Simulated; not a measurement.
## S_P (+1) in a 54-atom cell of BP (F-43m)

Aim: the structure, spin and electronic states of S_P in BP (F-43m) with charge +1. The model is a cell of 54 host atoms with 1 P taken out and 1 S put in.

Program: an electronic-structure code. Level of theory: plane-wave PAW DFT, r2SCAN; relaxation and single points of a defect supercell at fixed charge in a uniform background. Results are calculated unless marked as measured.

### 1. Set-up

The cell holds 54 atoms: 27 B, 26 P and 1 S. Its edges and angles: a = 9.623 Å, b = 9.623 Å, c = 9.623 Å, α = 60.0°, β = 60.0°, γ = 60.0°. It derives from BP (space group F-43m). Nearest the centre at fractional (0.250, 0.583, 0.583): S10 at 0.00 Å, B35 at 1.96 Å, B29 at 1.96 Å, B17 at 1.96 Å, B33 at 1.96 Å, P28 at 3.21 Å, P14 at 3.21 Å, P6 at 3.21 Å. The cell carries charge +1.

As a file:

```xyz
54
Lattice="0.0000 6.8046 6.8046 6.8046 0.0000 6.8046 6.8046 6.8046 0.0000" Properties=species:S:1:pos:R:3 pbc="T T T"
B     0.0000    0.0000    0.0000
P     3.4023    3.4023    3.4023
B     2.2682    2.2682    0.0000
P     5.6705    5.6705    3.4023
B     4.5364    4.5364    0.0000
P     7.9386    7.9386    3.4023
B     2.2682    0.0000    2.2682
P     5.6705    3.4023    5.6705
B     4.5364    2.2682    2.2682
S     7.9386    5.6705    5.6705
B     6.8046    4.5364    2.2682
P    10.2068    7.9386    5.6705
B     4.5364    0.0000    4.5364
P     7.9386    3.4023    7.9386
B     6.8046    2.2682    4.5364
P    10.2068    5.6705    7.9386
B     9.0727    4.5364    4.5364
P    12.4750    7.9386    7.9386
B     0.0000    2.2682    2.2682
P     3.4023    5.6705    5.6705
B     2.2682    4.5364    2.2682
P     5.6705    7.9386    5.6705
B     4.5364    6.8046    2.2682
P     7.9386   10.2068    5.6705
B     2.2682    2.2682    4.5364
P     5.6705    5.6705    7.9386
B     4.5364    4.5364    4.5364
P     7.9386    7.9386    7.9386
B     6.8046    6.8046    4.5364
P    10.2068   10.2068    7.9386
B     4.5364    2.2682    6.8046
P     7.9386    5.6705   10.2068
B     6.8046    4.5364    6.8046
P    10.2068    7.9386   10.2068
B     9.0727    6.8046    6.8046
P    12.4750   10.2068   10.2068
B     0.0000    4.5364    4.5364
P     3.4023    7.9386    7.9386
B     2.2682    6.8046    4.5364
P     5.6705   10.2068    7.9386
B     4.5364    9.0727    4.5364
P     7.9386   12.4750    7.9386
B     2.2682    4.5364    6.8046
P     5.6705    7.9386   10.2068
B     4.5364    6.8046    6.8046
P     7.9386   10.2068   10.2068
B     6.8046    9.0727    6.8046
P    10.2068   12.4750   10.2068
B     4.5364    4.5364    9.0727
P     7.9386    7.9386   12.4750
B     6.8046    6.8046    9.0727
P    10.2068   10.2068   12.4750
B     9.0727    9.0727    9.0727
P    12.4750   12.4750   12.4750
```

The host's dielectric constants go in as inputs: 9.31 for the electrons alone, 9.42 with the ions, computed on the host (DFPT, PBEsol, on the r2SCAN cell), and a cell off the functional's own equilibrium shifts the ionic part.

The cell's shortest repeat is 9.6 Å.

### 2. Relaxing the atoms, r2SCAN

Each atom starts 0.05 Å or so off its site in a random direction: a symmetric start keeps its symmetry, and would miss off-centre moves and Jahn–Teller distortions. Forces are taken on a 2×2×2 shifted mesh. The cell holds 1 electron fewer than the neutral one, with a uniform background that keeps it neutral on the whole.

File qp1.relax/input.yaml:

```yaml
crystal:
  lattice:
    - [0.0, 2.26818541, 2.26818541]
    - [2.26818541, 0.0, 2.26818541]
    - [2.26818541, 2.26818541, 0.0]
  atoms:
    - { symbol: B, position: [0.0, 0.0, 0.0] }
    - { symbol: P, position: [0.75, 0.75, 0.75] }
  supercell: [3, 3, 3]
  defects: [{ substitution: { at: 9, symbol: S } }]
total_charge: 1
basis:
  ecutwfc: 500
  xc_grid: 2
hamiltonian:
  xc: r2scan
  pseudopotentials: { kind: paw, paw: { folder: soft_1 } }
kpoints:
  mp_grid: { grid: [2, 2, 2], shift: [0.5, 0.5, 0.5] }
scf:
  occupations: { method: fixed }
  max_iter: 100
output:
  forces: true
  charged_corrections: { epsilon: 9.31, static_epsilon: 9.42 }
relax:
  f_tol: 0.02
  max_steps: 80
  random_displacement: { amplitude: 0.05, seed: 7745 }
checkpoint:
  write: "../qp1.relax.run"
  compress: false
  write_wavefunctions: true
  write_every: 100000
```

Started as:

```bash
> dft run input.yaml --threads 4 --pin off --max-ram 7536MiB --backend cpu --events-out ev --progress --plain --runs-dir out
```

Numbers of over 12 decimals in the logs are rounded to 6 here.

What it wrote:

```text
[... repeated set-up lines and file paths are left out, and long positions are rounded to six places ...]
Engine: dft, aarch64-unknown-linux-gnu
Pseudopotentials: kind: paw
Pseudopotential: B, paw, valence charge 3, recommended cutoff 500 eV (meta_gga), soft_1/B.paw
Pseudopotential: P, paw, valence charge 5, recommended cutoff 500 eV (meta_gga), soft_1/P.paw
Pseudopotential: S, paw, valence charge 6, recommended cutoff 500 eV (meta_gga), soft_1/S.paw
Functional definition: r2SCAN
  parameter k0 = 0.174
  parameter k1 = 0.065
  parameter a1 = 4.9479
  exchange = r2scan_x(k0 = k0, k1 = k1, a1 = a1)
  correlation = r2scan_c
Crystal: 54 atoms, lattice volume = 630.129 Å³
Basis set: ecut = 500 eV, 16049 PW (Γ), exchange–correlation on 144×144×144 points (8 copies of the dense FFT grid, shifted against one another)
Bands: 162, of which v1, the nominal top of the filled ones, is band 108 counted from 1 (107 counted from 0)
Symmetry: 1 space group operations
k-points: 4 of 8 (time reversal used)
Non-local potential: B, projectors of the file, l = 0: 2, l = 1: 2, l = 2: 1
Non-local potential: P, projectors of the file, l = 0: 2, l = 1: 2, l = 2: 1
Non-local potential: S, projectors of the file, l = 0: 2, l = 1: 2, l = 2: 1
PAW form: soft (Blöchl's): semilocal exchange-correlation on the pseudo side does not see the compensation charge
PAW frozen core: B, regenerated for the run's functional (the file was generated under x = pbe(κ = 0.804, μ = 0.219515), c = pbe(β = 0.066725))
PAW frozen core: P, regenerated for the run's functional (the file was generated under x = pbe(κ = 0.804, μ = 0.219515), c = pbe(β = 0.066725))
PAW frozen core: S, regenerated for the run's functional (the file was generated under x = pbe(κ = 0.804, μ = 0.219515), c = pbe(β = 0.066725))
PAW one-centre angular grid: B, 302 points (default); XC on 223 of its mesh's 2233 points in the sphere
PAW one-centre angular grid: P, 302 points (default); XC on 160 Gauss nodes
PAW one-centre angular grid: S, 302 points (default); XC on 160 Gauss nodes
Initial density: superposition of atomic densities (chi_scale 0.1, normalization cell, long waves kept (reshape's long-wave potential 0.14 eV rms))
Initial wavefunctions: pseudopotential atomic-orbital guess
Functional: x = r2scan, c = r2scan; τ floored in thin density (d = 2e-4 eV/Å³)
SCF iter   1: F=—  HF=-24916.972665 eV  |F-HF|=—  |Δ(HF+E_count)|=         —  Δρ=8.77e-2  dr2=5.73e1  dr2_τ=5.74e0  ethr=3.10e-3  ⟨swp⟩=5.8  Hψ=2322  notcnv=0  defer=198
preconditioner: auto → Resta (q_TF=auto, 2.282 Å⁻¹)  ε∞=4.4  [insulator: Δε(μ)=2.205 eV  Ē_g=11.716 eV  n_scr=136 (ndim 8)  ℏωp=21.7 eV  f_vac=0.000  ε∞_Penn≈4.4]
SCF iter   2: F=—  HF=-24905.849527 eV  |F-HF|=—  |Δ(HF+E_count)|=    1.11e1  Δρ=4.34e-2  dr2=1.20e1  dr2_τ=2.69e-1  ethr=3.10e-3  ⟨swp⟩=3.8  Hψ=1171  notcnv=0  defer=202
SCF iter   3: F=—  HF=-24904.550414 eV  |F-HF|=—  |Δ(HF+E_count)|=    1.30e0  Δρ=9.14e-3  dr2=5.70e-1  dr2_τ=1.92e-2  ethr=3.10e-3  ⟨swp⟩=3.8  Hψ=809  notcnv=0  defer=207
SCF iter   4: F=—  HF=-24904.577003 eV  |F-HF|=—  |Δ(HF+E_count)|=   2.66e-2  Δρ=1.58e-3  dr2=1.18e-2  dr2_τ=7.64e-4  ethr=2.64e-4  ⟨swp⟩=2.0  Hψ=1011  notcnv=0  defer=208
SCF iter   5: F=—  HF=-24904.582132 eV  |F-HF|=—  |Δ(HF+E_count)|=   5.13e-3  Δρ=3.24e-4  dr2=7.50e-4  dr2_τ=8.19e-5  ethr=5.44e-6  ⟨swp⟩=3.0  Hψ=913  notcnv=0  defer=208
SCF iter   6: F=—  HF=-24904.581985 eV  |F-HF|=—  |Δ(HF+E_count)|=   1.47e-4  Δρ=5.57e-5  dr2=1.96e-5  dr2_τ=1.14e-6  ethr=3.47e-7  ⟨swp⟩=2.0  Hψ=1035  notcnv=0  defer=208
SCF iter   7: F=-24904.581987 eV  HF=-24904.581987 eV  |F-HF|=2.83e-7  |Δ(HF+E_count)|=   2.59e-6  Δρ=9.55e-6  dr2=6.45e-7  dr2_τ=6.43e-8  ethr=4.63e-9  ⟨swp⟩=5.0  Hψ=2173  notcnv=0
SCF 1 converged in 7 iterations: F = -24904.581987 eV  dr2 = 6.45e-7
  greatest PAW one-centre occupation: 0.842 electrons in one spin orbital (limit 2), on the S atom at site 9 (counted from 0), in its partial waves of l = 0
relax step   1: F+E_penalty+E_count = -24904.58198711 eV  Δ(F+E_penalty+E_count) = +0.000e0 eV  max|allowed force component| = 1.830e0 eV/Å  Δτ_max = 0.0000 Å  (7 SCF iters, dr2 threshold 1.00e-5 eV, accepted)
[... the SCF cycles and remarks between the steps are left out from here to the last step ...]
relax step   2: F+E_penalty+E_count = -24905.75628867 eV  Δ(F+E_penalty+E_count) = -1.174e0 eV  max|allowed force component| = 7.963e-1 eV/Å  Δτ_max = 0.0600 Å  (5 SCF iters, dr2 threshold 1.00e-4 eV, accepted)
relax step   3: F+E_penalty+E_count = -24906.10139410 eV  Δ(F+E_penalty+E_count) = -3.451e-1 eV  max|allowed force component| = 1.295e-2 eV/Å  Δτ_max = 0.0416 Å  (4 SCF iters, dr2 threshold 3.96e-5 eV, accepted)
iter 1 solved again at ethr=7.70e-9 eV; its pass at ethr=3.10e-3 eV (dr2=1.66e-5 eV) is discarded
SCF iter   1: F=—  HF=-24906.101389 eV  |F-HF|=—  |Δ(HF+E_count)|=         —  Δρ=5.97e-5  dr2=1.66e-5  dr2_τ=8.76e-7  ethr=7.70e-9  ⟨swp⟩=1.0  Hψ=1528  notcnv=0  defer=207
SCF iter   2: F=—  HF=-24906.101394 eV  |F-HF|=—  |Δ(HF+E_count)|=   4.80e-6  Δρ=3.63e-5  dr2=5.82e-6  dr2_τ=6.53e-8  ethr=7.70e-9  ⟨swp⟩=1.0  Hψ=465  notcnv=0  defer=207
SCF iter   3: F=—  HF=-24906.101397 eV  |F-HF|=—  |Δ(HF+E_count)|=   2.99e-6  Δρ=4.49e-6  dr2=1.39e-7  dr2_τ=1.68e-8  ethr=2.70e-9  ⟨swp⟩=2.8  Hψ=897  notcnv=0  defer=207
SCF iter   4: F=-24906.101397 eV  HF=-24906.101397 eV  |F-HF|=2.88e-9  |Δ(HF+E_count)|=   3.88e-8  Δρ=1.36e-6  dr2=8.98e-9  dr2_τ=2.06e-10  ethr=4.63e-11  ⟨swp⟩=5.0  Hψ=1942  notcnv=0
SCF 4 converged in 4 iterations: F = -24906.101397 eV  dr2 = 8.98e-9
relax step   4: F+E_penalty+E_count = -24906.10139698 eV  Δ(F+E_penalty+E_count) = -2.872e-6 eV  max|allowed force component| = 1.311e-2 eV/Å  Δτ_max = 0.0000 Å  (4 SCF iters, accepted)
NSCF: frozen V_eff on 4 k-points
the band table was solved once a step of the walk had ended and its energy, with any forces and stress, was formed, with the checks that follow a solve (3988 applications of the Hamiltonian). They found nothing against the state; [...]
iter 1 solved again at ethr=4.16e-12 eV; its pass at ethr=3.10e-3 eV (dr2=8.99e-9 eV) is discarded
SCF iter   1: F=—  HF=-24906.101397 eV  |F-HF|=—  |Δ(HF+E_count)|=         —  Δρ=1.37e-6  dr2=9.00e-9  dr2_τ=2.06e-10  ethr=4.16e-12  ⟨swp⟩=1.0  Hψ=1812  notcnv=0
SCF iter   2: F=-24906.101397 eV  HF=-24906.101397 eV  |F-HF|=1.28e-9  |Δ(HF+E_count)|=   2.21e-9  Δρ=8.24e-7  dr2=3.41e-9  dr2_τ=6.69e-11  ethr=4.16e-12  ⟨swp⟩=3.0  Hψ=1103  notcnv=0
SCF 5 converged in 2 iterations: F = -24906.101397 eV  dr2 = 3.41e-9
NSCF: frozen V_eff on 4 k-points
the band table was solved once a step of the walk had ended and its energy, with any forces and stress, was formed, with the checks that follow a solve (2464 applications of the Hamiltonian). They found nothing against the state; [...]
SCF converged after 2 iterations
Free energy (F): -24906.101397 eV
Harris-Foulkes:  -24906.101397 eV  (|F-HF|=1.28e-9)
Internal energy: -24906.101397 eV  (E = F + TS)
E sigma→0 (E₀):  -24906.101397 eV
Fermi energy:    8.976451 eV
--- Per-component energies (eV) ---
  E_band       = 500.284378
  E_kinetic    = 3275.615617
  E_local      = -1680.661070  (includes V_loc(G=0)·N_el)
  E_nonlocal   = 1049.312937
  E_hartree    = 475.059664
  E_xc         = -2745.075621
  E_vxc        = -2950.302737  (∫ρ·V_xc dr)
  E_paw        = -17481.984690  (= ΣΔE_a)
  E_vpaw       = -277.721400  (= ΣTr[D̂ρ^β])
  E_aug_tail   = 0.000008  (compensation charges beyond the density's cutoff)
  E_vtau       = 133.921702  (kinetic-family band-sum trace: ∫τ·v_τ [+ j·A + Jᵃ·Aᵃ] dr)
  E_ewald      = -7795.398637
  E_core_change = -2.969605  (= ΣΔE_core)
  E_smearing   = -0.000000  (= −TS)
  E_closure    = 0.000000  (closes the sum)
  E_deformation_potential = 16.227872  (in the stress; not in F)
  Σ components = -24906.101397   (vs F -24906.101397, Δ=0.00e0)
--- Forces (eV/Å), atoms counted from 1 ---
  atom   1  B     -0.00346184    -0.00378086    -0.00177681
  atom   2  P     -0.00069691     0.00345144     0.00567945
  [... 5 atoms left out ...]
  atom   8  P     -0.00617709    -0.00320849    -0.00290841
  [... 1 atom left out ...]
  atom  10  S     -0.01174833     0.00818656    -0.00430077
  [... 3 atoms left out ...]
  atom  14  P      0.00206320     0.00097596     0.00528915
  [... 1 atom left out ...]
  atom  16  P     -0.00515099    -0.01315871    -0.00207870
  atom  17  B      0.00624011    -0.01255420    -0.00646724
  [... 4 atoms left out ...]
  atom  22  P     -0.01154030    -0.01079179    -0.00177025
  [... 3 atoms left out ...]
  atom  26  P     -0.00618944     0.00328393    -0.00295484
  [... 2 atoms left out ...]
  atom  29  B      0.00511343     0.00838298    -0.00060432
  [... 3 atoms left out ...]
  atom  33  B     -0.00163565     0.00257880    -0.00061530
  [... 1 atom left out ...]
  atom  35  B      0.00539629    -0.00062992     0.01209219
  [... 19 atoms left out ...]
  max |Σ_I F_I| component: 6.25e-3 eV/Å
--- Charged-cell corrections in eV (Makov–Payne, q = +1.000 e, ε = 9.420) ---
  F (periodic)     = -24906.101397  (uncorrected; the corrections below are reported, never added to it)
  E_corr1          = +0.257494  (monopole, q²α_M/2εL)
  F Makov-Payne    = -24905.843903  (F + E_corr1; no measured alignment; for a localised charge, not one spread in a band: unchecked)
  no potential alignment in this run, which stands beside a crystal: run the host's input off dft write-host-input, and read the two finished runs by dft place-levels (neither reads a slab, a wire or a sheet, whose cell leaves a vacuum)
--- Band table (eV) ---
  k-point 0: bands = ["-7.8960", "-6.5852", "-5.7422", "-5.2120", [... 154 left out ...] "15.2405", "15.5742", "15.6995", "15.6999"]
  k-point 1: bands = ["-7.8643", "-6.4011", "-6.0566", "-5.7090", [... 154 left out ...] "15.5116", "15.6715", "15.6741", "15.7415"]
  [... further k-points left out ...]
--- Relaxed structure (4 steps of the walk, 4 accepted, 0 SCFs on fresh bases) ---
  F+E_penalty+E_count = -24906.10139698 eV   max|allowed force component| = 1.311e-2 eV/Å
  atoms:
    - { symbol: B, position: [0.001048, 0.000227, -0.000386] }
    - { symbol: P, position: [0.250726, 0.250224, 0.249691] }
    [... 5 atoms left out ...]
    - { symbol: P, position: [0.250143, 0.582651, 0.249798] }
    [... 1 atom left out ...]
    - { symbol: S, position: [0.251061, 0.583655, 0.582924] }
    [... 3 atoms left out ...]
    - { symbol: P, position: [0.250121, 0.918415, 0.249779] }
    [... 1 atom left out ...]
    - { symbol: P, position: [0.250174, 0.918363, 0.582127] }
    - { symbol: B, position: [-0.002383, 0.668016, 0.667428] }
    [... 4 atoms left out ...]
    - { symbol: P, position: [0.585905, 0.250460, 0.582075] }
    [... 3 atoms left out ...]
    - { symbol: P, position: [0.585917, 0.582717, 0.249767] }
    [... 2 atoms left out ...]
    - { symbol: B, position: [0.335551, 0.329976, 0.667396] }
    [... 3 atoms left out ...]
    - { symbol: B, position: [0.335577, 0.668137, 0.329303] }
    [... 1 atom left out ...]
    - { symbol: B, position: [0.335696, 0.668017, 0.667560] }
    [... 19 atoms left out ...]
```

Run time: 2.1 min. Hardware: 4 threads of Arm Neoverse V1, shared host; peak memory 3 GiB.

Relaxation path:

```
step  energy less that of the first step (eV)  largest force component (eV/Å)
   1                                   0.0000                          1.8299
   2                                  -1.1743                          0.7963
   3                                  -1.5194                          0.0130
   4                                  -1.5194                          0.0131
```

The atoms that moved most (Å, from the sites as typed, ahead of the random displacement, the mean shift of all atoms taken out):

```
atom      dx      dy      dz  length
 B35   0.017   0.018   0.017   0.030
 B33  -0.016  -0.017   0.017   0.028
 B29  -0.016   0.016  -0.016   0.028
 B17   0.016  -0.015  -0.016   0.027
  P4  -0.005  -0.013  -0.005   0.015
 P28  -0.012   0.005   0.005   0.014
 P46  -0.012  -0.005  -0.005   0.014
  P8  -0.005  -0.005  -0.012   0.014
```

The largest force component ends at 0.0131 eV/Å, within the tolerance of 0.02 eV/Å. The energy fell by 1.52 eV, counted from the randomly displaced start.

Neighbours of S10 at the end:

```
atom  distance (Å)
 B17         1.991
 B33         1.993
 B35         1.993
 B29         1.993
 P16         3.213
 P52         3.214
 P14         3.214
 P48         3.214
 P12         3.214
 P26         3.214
 P28         3.214
 P22         3.214
 P46         3.215
  P6         3.215
  P8         3.215
  P4         3.216
```

(Part 1 of 2 ends here.)

[Logs are printed without paths, hosts, clocks, repeated set-up lines and the standing remarks that a program may print on its own settings, such as how far it seeks lower states.]

[Hosts, paths, dates, database ids (printed as entryN), source tags and the programs' standing remarks are cut or masked in the printed files.]

[A defect's name tells the site on which it was built; relaxed atoms can leave that site.]

[For some hosts the program warned that the k-mesh of the response run may be too coarse for force constants and the static dielectric constant; such warnings are not shown here.]
